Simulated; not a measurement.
Computed results, one entry a study.

## Angle-resolved view of monolayer CrCl3

The cell holds 8 atoms: 6 Cl and 2 Cr. Cell: a = 5.975 Å, b = 5.975 Å, c = 17.681 Å, α = 90.0°, β = 90.0°, γ = 120.0°. It derives from CrCl3. How the cell was made: sheets cut from a layered crystal; 1 sheet.; then relaxed. Regions: L1, 3 atoms (3 Cl); L2, 2 atoms (2 Cr); L3, 3 atoms (3 Cl). Vacuum lies along c.

```xyz
8
Lattice="5.9753 -0.0016 0.0000 -2.9850 5.1765 0.0000 0.0000 0.0000 17.6806" Properties=species:S:1:pos:R:3
Cl    2.4758    4.2987   10.1782
Cl    2.6658    0.9597   10.1767
Cl   -0.5117    2.7958   10.1767
Cr    0.5482    4.4109    8.8403
Cr    3.5356    2.6847    8.8404
Cl   -1.3798    4.3013    7.5039
Cl    4.4030    0.9593    7.5039
Cl    1.6080    2.7968    7.5025
```

- method: DFT, r2SCAN, plane-wave PAW, default files, scalar-relativistic
- program: unnamed code
- settings of one run: cutoff 500 eV, 6×6×1 k-mesh, Fermi-Dirac occupations, smearing width 0.02 eV, collinear spin, photon energies (21.2, 40.8, 1486.7, 5414.7) eV, gaussian fwhm 0.35 eV, lorentzian fwhm at zero 0.2 eV, lorentzian slope 0.03 eV per eV, sample temperature 300 K, light linear, analyser angle 54.7 deg from the beam (unpolarised) or the polarisation (linear), emission gaussian fwhm 0.8 eV, DOS method Gaussian, spectral half width 0.05 eV, supercell matrix ([1, 0, 0], [0, 1, 0], [0, 0, 1]), paw, starting moments 0 0 0 3 3 0 0 0 μB
- cost: 5 runs, 26 min in all on 4 threads of Arm Neoverse V1, shared host (the runs of this entry)
- notes: In doubt: the core-hole state may not be the lowest (in some of the runs), which bears on core levels. The run is spin-polarised, with a total moment of 6.00 μB a cell (absolute 6.58). The program’s warnings: stability check not made and xc potential rough in thin density. The metal moments are parallel here, while many such compounds order antiferromagnetically, which changes gaps and band edges. The affinity uses the Kohn–Sham gap, which is too small, so the true affinity is lower and the true ionisation potential usually higher.
- ionisation potential: 7.42 eV
- electron affinity (Kohn–Sham): 4.83 eV

The valence top of monolayer CrCl3 lies 7.42 eV below the vacuum and the lowest empty level 4.83 eV. The scalar-relativistic gap is 0.19 eV wider than in the crystal as given, the usual direction, since the bands that disperse along the stacking narrow in few sheets; relaxation of the sheet may add to it.

[Logs are printed without paths, hosts, clocks, repeated set-up lines and the standing remarks that a program may print on its own settings, such as how far it seeks lower states.]

[Hosts, paths, dates, database ids (printed as entryN), source tags and the programs' standing remarks are cut or masked in the printed files.]

[Maps of the electrostatic potential energy from the program leave out the sawtooth potential of an applied field or a dipole correction, so their vacuum need not be flat; work functions include it.]
